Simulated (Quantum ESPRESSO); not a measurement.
# AlAs (F-43m): converging a phonon run

Wanted: convergence of the phonon frequencies of AlAs (F-43m).

Main program and level: Quantum ESPRESSO 7.5; DFT LDA, scalar-relativistic, plane waves, PseudoDojo norm-conserving pseudopotentials.

### Step 1. Set-up

Symmetry: F-43m, No. 216, cubic system. Conventional cell: a = 5.661 Å, b = 5.661 Å, c = 5.661 Å, α = 90.00°, β = 90.00°, γ = 90.00°. Nearest to Al lie 4 As at 2.45 Å. Nearest to As lie 4 Al at 2.45 Å. Farther neighbours are not listed.

Structure file:

```cif
data_structure
_symmetry_space_group_name_H-M 'F-43m'
_symmetry_Int_Tables_number 216
_cell_length_a 5.6608
_cell_length_b 5.6608
_cell_length_c 5.6608
_cell_angle_alpha 90.000
_cell_angle_beta 90.000
_cell_angle_gamma 90.000
_cell_volume 181.40
loop_
_atom_site_label
_atom_site_type_symbol
_atom_site_symmetry_multiplicity
_atom_site_Wyckoff_symbol
_atom_site_fract_x
_atom_site_fract_y
_atom_site_fract_z
_atom_site_occupancy
Al1 Al 4 a 0.00000 0.00000 0.00000 1
As1 As 4 d 0.25000 0.25000 0.75000 1
```

### Step 2. A first look

Before anything dear is run, a loose run with smearing shows whether this is a metal and how far the cell is from rest.

probe.in

```
 &control
    calculation='scf',
    prefix='x',
    outdir='./tmp',
    pseudo_dir='./pseudo',
    tprnfor=.true.,
    tstress=.true.,
    verbosity='high',
 /
 &system
    ibrav=2,
    celldm(1)=10.69736165,
    nat=2,
    ntyp=2,
    ecutwfc=80.0,
    occupations='smearing',
    smearing='gaussian',
    degauss=0.01,
 /
 &electrons
    conv_thr=1.0d-07,
    mixing_beta=0.7,
    electron_maxstep=100,
 /
ATOMIC_SPECIES
 Al     26.9815  Al.upf
 As     74.9216  As.upf
ATOMIC_POSITIONS crystal
 Al     0.000000000   0.000000000   0.000000000
 As     0.250000000   0.250000000   0.250000000
K_POINTS automatic
 6 6 6 0 0 0
```

The run is started by

```bash
OMP_NUM_THREADS=1 mpirun -n 4 pw.x -nk 4 -in probe.in > probe.out
```

Output:

```text
[banners, grids, parts of the stress and lines that vanish by symmetry left out]
Program PWSCF v.7.5
     bravais-lattice index     =            2
     lattice parameter (alat)  =      10.6974  a.u.
[...]
kinetic-energy cutoff     =      80.0000  Ry
     charge density cutoff     =     320.0000  Ry
     scf convergence threshold =      1.0E-07
[...]
Exchange-correlation= SLA  PW   NOGX NOGC
                           (   1   4   0   0   0   0   0)
[...]
24 Sym. Ops. (no inversion) found
[...]
(     0          1          0      )
                  (     0          0          1      )
[...]
(  0.0000000  1.0000000  0.0000000 )
                  (  0.0000000  0.0000000  1.0000000 )
[...]
(     1          0         -1      )
                  (     0          0         -1      )
[...]
(  0.0000000  1.0000000  0.0000000 )
[...]
(    -1          0          1      )
                  (    -1          0          0      )
[...]
(  0.0000000  0.0000000  1.0000000 )
                  (  0.0000000 -1.0000000  0.0000000 )
[...]
number of k points=    16  Gaussian smearing, width (Ry)=  0.0100
[...]
End of self-consistent calculation
[...]
the Fermi energy is     6.8684 ev
!    total energy              =    -216.74324414 Ry
[...]
convergence has been achieved in   6 iterations
[...]
atom    1 type  1   force =     0.00000000    0.00000000    0.00000000
     atom    2 type  2   force =    -0.00000000    0.00000000    0.00000000
[...]
Total force =     0.000000     Total SCF correction =     0.000000
[...]
total   stress  (Ry/bohr**3)                   (kbar)     P=      -15.22
[...]
XML data file, charge density, pseudopotentials, collected wavefunctions

   JOB DONE.
```

Wall time 4.3 s (4 MPI ranks of Arm Neoverse V1, shared host); 17 s of CPU time.

Read from the output:

| Property | Result |
| --- | --- |
| volume per atom | 22.67 Å³ |
| pressure | -1.522 GPa |
| gap on the k-mesh | 1.349 eV |

A gap of 1.3 eV opens on this mesh, so the crystal is taken as an insulator; the start stands at -1.5 GPa.

### Step 3. Relaxation

The relaxation runs at a cutoff a fifth above that of the response, since stress converges more slowly with the basis than frequencies do. Forces and stress are brought to rest with tight thresholds.

relax.in

```
 &control
    calculation='vc-relax',
    prefix='x',
    outdir='./tmp',
    pseudo_dir='./pseudo',
    tprnfor=.true.,
    tstress=.true.,
    forc_conv_thr=2.0d-05,
    etot_conv_thr=1.0d-07,
    nstep=40,
 /
 &system
    ibrav=2,
    celldm(1)=10.69736165,
    nat=2,
    ntyp=2,
    ecutwfc=96,
    occupations='fixed',
    nbnd=11,
 /
 &electrons
    conv_thr=1.0d-11,
    mixing_beta=0.7,
    electron_maxstep=100,
 /
 &ions
 /
 &cell
    press_conv_thr=0.2,
 /
ATOMIC_SPECIES
 Al     26.9815  Al.upf
 As     74.9216  As.upf
ATOMIC_POSITIONS crystal
 Al     0.000000000   0.000000000   0.000000000
 As     0.250000000   0.250000000   0.250000000
K_POINTS automatic
 10 10 10 0 0 0
```

The run is started by

```bash
OMP_NUM_THREADS=1 mpirun -n 4 pw.x -nk 4 -in relax.in > relax.out
```

Output:

```text
[banners, grids, parts of the stress and lines that vanish by symmetry left out]
[banner, memory and clock lines left out]
Program PWSCF v.7.5

[...]
kinetic-energy cutoff     =      96.0000  Ry
     charge density cutoff     =     384.0000  Ry
     scf convergence threshold =      1.0E-11
[...]
energy convergence thresh.=      1.0E-07
     force convergence thresh. =      2.0E-05
     press convergence thresh. =      2.0E-01
     Exchange-correlation= SLA  PW   NOGX NOGC
                           (   1   4   0   0   0   0   0)
[...]
24 Sym. Ops. (no inversion) found
[...]
number of k points=    47
[...]
End of self-consistent calculation
[...]
highest occupied, lowest unoccupied level (ev):     6.2466    7.6012
!    total energy              =    -216.74432939 Ry
[...]
convergence has been achieved in  10 iterations
[...]
atom    1 type  1   force =    -0.00000000    0.00000000   -0.00000000
     atom    2 type  2   force =     0.00000000    0.00000000    0.00000000
     Total force =     0.000000     Total SCF correction =     0.000000
[...]
total   stress  (Ry/bohr**3)                   (kbar)     P=      -14.10
[...]
number of bfgs steps    =   0
[...]
CELL_PARAMETERS (alat= 10.69736165)
[...]
ATOMIC_POSITIONS (crystal)
Al              -0.0000000000       -0.0000000000        0.0000000000
As               0.2500000000        0.2500000000        0.2500000000
[...]
New effective cutoffs (rho, wfc):  385.47   96.45
[...]
End of self-consistent calculation
[...]
highest occupied, lowest unoccupied level (ev):     6.3259    7.6688
!    total energy              =    -216.74450212 Ry
[...]
convergence has been achieved in   5 iterations
[...]
atom    1 type  1   force =     0.00000000    0.00000000    0.00000000
     atom    2 type  2   force =    -0.00000000   -0.00000000   -0.00000000
     Total force =     0.000000     Total SCF correction =     0.000000
[...]
total   stress  (Ry/bohr**3)                   (kbar)     P=       -9.03
[...]
number of bfgs steps    =   1
[...]
CELL_PARAMETERS (alat= 10.69736165)
[...]
ATOMIC_POSITIONS (crystal)
Al               0.0000000000       -0.0000000000        0.0000000000
As               0.2500000000        0.2500000000        0.2500000000
[...]
New effective cutoffs (rho, wfc):  388.27   97.15
[...]
End of self-consistent calculation
[...]
highest occupied, lowest unoccupied level (ev):     6.4464    7.7714
!    total energy              =    -216.74461563 Ry
[...]
convergence has been achieved in   7 iterations
[...]
atom    1 type  1   force =     0.00000000   -0.00000000    0.00000000
     atom    2 type  2   force =     0.00000000    0.00000000   -0.00000000
     Total force =     0.000000     Total SCF correction =     0.000000
[...]
total   stress  (Ry/bohr**3)                   (kbar)     P=       -1.10
[...]
number of bfgs steps    =   2
[...]
CELL_PARAMETERS (alat= 10.69736165)
[...]
ATOMIC_POSITIONS (crystal)
[...]
New effective cutoffs (rho, wfc):  388.65   97.25
[...]
End of self-consistent calculation
[...]
highest occupied, lowest unoccupied level (ev):     6.4631    7.7856
!    total energy              =    -216.74461728 Ry
[...]
convergence has been achieved in   7 iterations
[...]
atom    1 type  1   force =     0.00000000    0.00000000    0.00000000
     atom    2 type  2   force =     0.00000000    0.00000000   -0.00000000
     Total force =     0.000000     Total SCF correction =     0.000000
[...]
total   stress  (Ry/bohr**3)                   (kbar)     P=        0.02
[...]
number of bfgs steps    =   3
[...]
small trust_radius: resetting bfgs history
[...]
CELL_PARAMETERS (alat= 10.69736165)
[...]
ATOMIC_POSITIONS (crystal)
[...]
New effective cutoffs (rho, wfc):  388.65   97.25
[...]
End of self-consistent calculation
[...]
highest occupied, lowest unoccupied level (ev):     6.4630    7.7855
!    total energy              =    -216.74461728 Ry
[...]
convergence has been achieved in   3 iterations
[...]
atom    1 type  1   force =     0.00000000   -0.00000000   -0.00000000
     atom    2 type  2   force =     0.00000000   -0.00000000    0.00000000
     Total force =     0.000000     Total SCF correction =     0.000000
[...]
total   stress  (Ry/bohr**3)                   (kbar)     P=        0.01
[...]
bfgs converged in   5 scf cycles and   4 bfgs steps
[...]
End of BFGS Geometry Optimization
     Final enthalpy           =    -216.7446172784 Ry
     File ./tmp/x.bfgs deleted, as requested
[...]
CELL_PARAMETERS (alat= 10.69736165)
[...]
ATOMIC_POSITIONS (crystal)
Al               0.0000000000        0.0000000000       -0.0000000000
As               0.2500000000        0.2500000000        0.2500000000
[...]
Final scf calculation at the relaxed structure.
[...]
kinetic-energy cutoff     =      96.0000  Ry
     charge density cutoff     =     384.0000  Ry
     scf convergence threshold =      1.0E-13
[...]
press convergence thresh. =      2.0E-01
     Exchange-correlation= SLA  PW   NOGX NOGC
                           (   1   4   0   0   0   0   0)
[...]
24 Sym. Ops. (no inversion) found
[...]
number of k points=    47
[...]
c_bands:  1 eigenvalues not converged
     c_bands:  1 eigenvalues not converged
[...]
End of self-consistent calculation
[...]
highest occupied, lowest unoccupied level (ev):     6.4630    7.7855
!    total energy              =    -216.74461236 Ry
[...]
convergence has been achieved in  12 iterations
[...]
atom    1 type  1   force =     0.00000000    0.00000000    0.00000000
     atom    2 type  2   force =    -0.00000000   -0.00000000   -0.00000000
     Total force =     0.000000     Total SCF correction =     0.000000
[...]
total   stress  (Ry/bohr**3)                   (kbar)     P=       -0.00
[...]
XML data file, charge density, pseudopotentials, collected wavefunctions
```

Elapsed: 59 s, on 4 MPI ranks; 3.9 min of CPU time.

Relaxation path:

```
step  energy less that of the first step (eV)  largest force (eV/Å)  pressure (GPa)  volume (Å³)
   1                                   0.0000                0.0000           -1.41        45.35
   2                                  -0.0024                0.0000           -0.90        45.02
   3                                  -0.0039                0.0000           -0.11        44.54
   4                                  -0.0039                0.0000            0.00        44.47
   5                                  -0.0039                0.0000            0.00        44.47
   6                                  -0.0039                0.0000            0.00        44.47
```

```
conventional cell, symmetrised  before  after  change
                         a (Å)   5.661  5.624  -0.6 %
                         b (Å)   5.661  5.624  -0.6 %
                         c (Å)   5.661  5.624  -0.6 %
              volume (Å³/atom)   22.67  22.24  -1.9 %
```

Final coordinates:

```xyz
2
Lattice="-2.8121 0.0000 2.8121 0.0000 2.8121 2.8121 -2.8121 2.8121 0.0000" Properties=species:S:1:pos:R:3 pbc="T T T"
Al    0.0000    0.0000    0.0000
As   -1.4060    1.4060    1.4060
```

The last row of the table of steps is pw.x's closing run on a basis chosen anew for the final cell, so its energy can jump.

This step gave:

```
volume per atom   : 22.24 Å³
pressure          : 0 GPa
gap on the k-mesh : 1.322 eV
```

The volume changes by -1.9 % from the cell with which this run began.

### Step 4. Self-consistent run for the response

Perturbation theory inherits every error of the wavefunctions, so the threshold is set near the limit of the arithmetic. With a gap, occupations are fixed, which also allows the response to an electric field.

scf.in

```
 &control
    calculation='scf',
    prefix='x',
    outdir='./tmp',
    pseudo_dir='./pseudo',
    tprnfor=.true.,
    tstress=.true.,
 /
 &system
    ibrav=2,
    celldm(1)=10.62802548,
    nat=2,
    ntyp=2,
    ecutwfc=80.0,
    occupations='fixed',
    nbnd=11,
 /
 &electrons
    conv_thr=1.0d-12,
    mixing_beta=0.7,
    electron_maxstep=100,
 /
ATOMIC_SPECIES
 Al     26.9815  Al.upf
 As     74.9216  As.upf
ATOMIC_POSITIONS crystal
 Al     0.000000000   0.000000000   0.000000000
 As     0.250000000   0.250000000   0.250000000
K_POINTS automatic
 12 12 12 0 0 0
```

The run is started by

```bash
OMP_NUM_THREADS=1 mpirun -n 4 pw.x -nk 4 -in scf.in > scf.out
```

Output:

```text
[banners, grids, parts of the stress and lines that vanish by symmetry left out]
[banner, memory and clock lines left out]
Program PWSCF v.7.5

[...]
kinetic-energy cutoff     =      80.0000  Ry
     charge density cutoff     =     320.0000  Ry
     scf convergence threshold =      1.0E-12
[...]
Exchange-correlation= SLA  PW   NOGX NOGC
                           (   1   4   0   0   0   0   0)
[...]
24 Sym. Ops. (no inversion) found
[...]
number of k points=    72
[...]
End of self-consistent calculation
[...]
highest occupied, lowest unoccupied level (ev):     6.4629    7.7857
!    total energy              =    -216.74449647 Ry
[...]
convergence has been achieved in  11 iterations
[...]
atom    1 type  1   force =     0.00000000   -0.00000000    0.00000000
     atom    2 type  2   force =     0.00000000    0.00000000    0.00000000
     Total force =     0.000000     Total SCF correction =     0.000000
[...]
total   stress  (Ry/bohr**3)                   (kbar)     P=       -1.19
[...]
XML data file, charge density, pseudopotentials, collected wavefunctions
```

It took 18 s on 4 MPI ranks.

Read from the output:

| Item | Value |
| --- | --- |
| pressure | -0.119 GPa |
| gap on the k-mesh | 1.323 eV |

The cell stands at -0.12 GPa, close enough for phonons.

(Part 1 of 8 ends here.)

[Host names and launcher messages were left out of these logs when they were recorded.]

[Logs are printed without paths, hosts, clocks, repeated set-up lines and the standing remarks that a program may print on its own settings, such as how far it seeks lower states.]

[Hosts, paths, dates, database ids (printed as entryN), source tags and the programs' standing remarks are cut or masked in the printed files.]
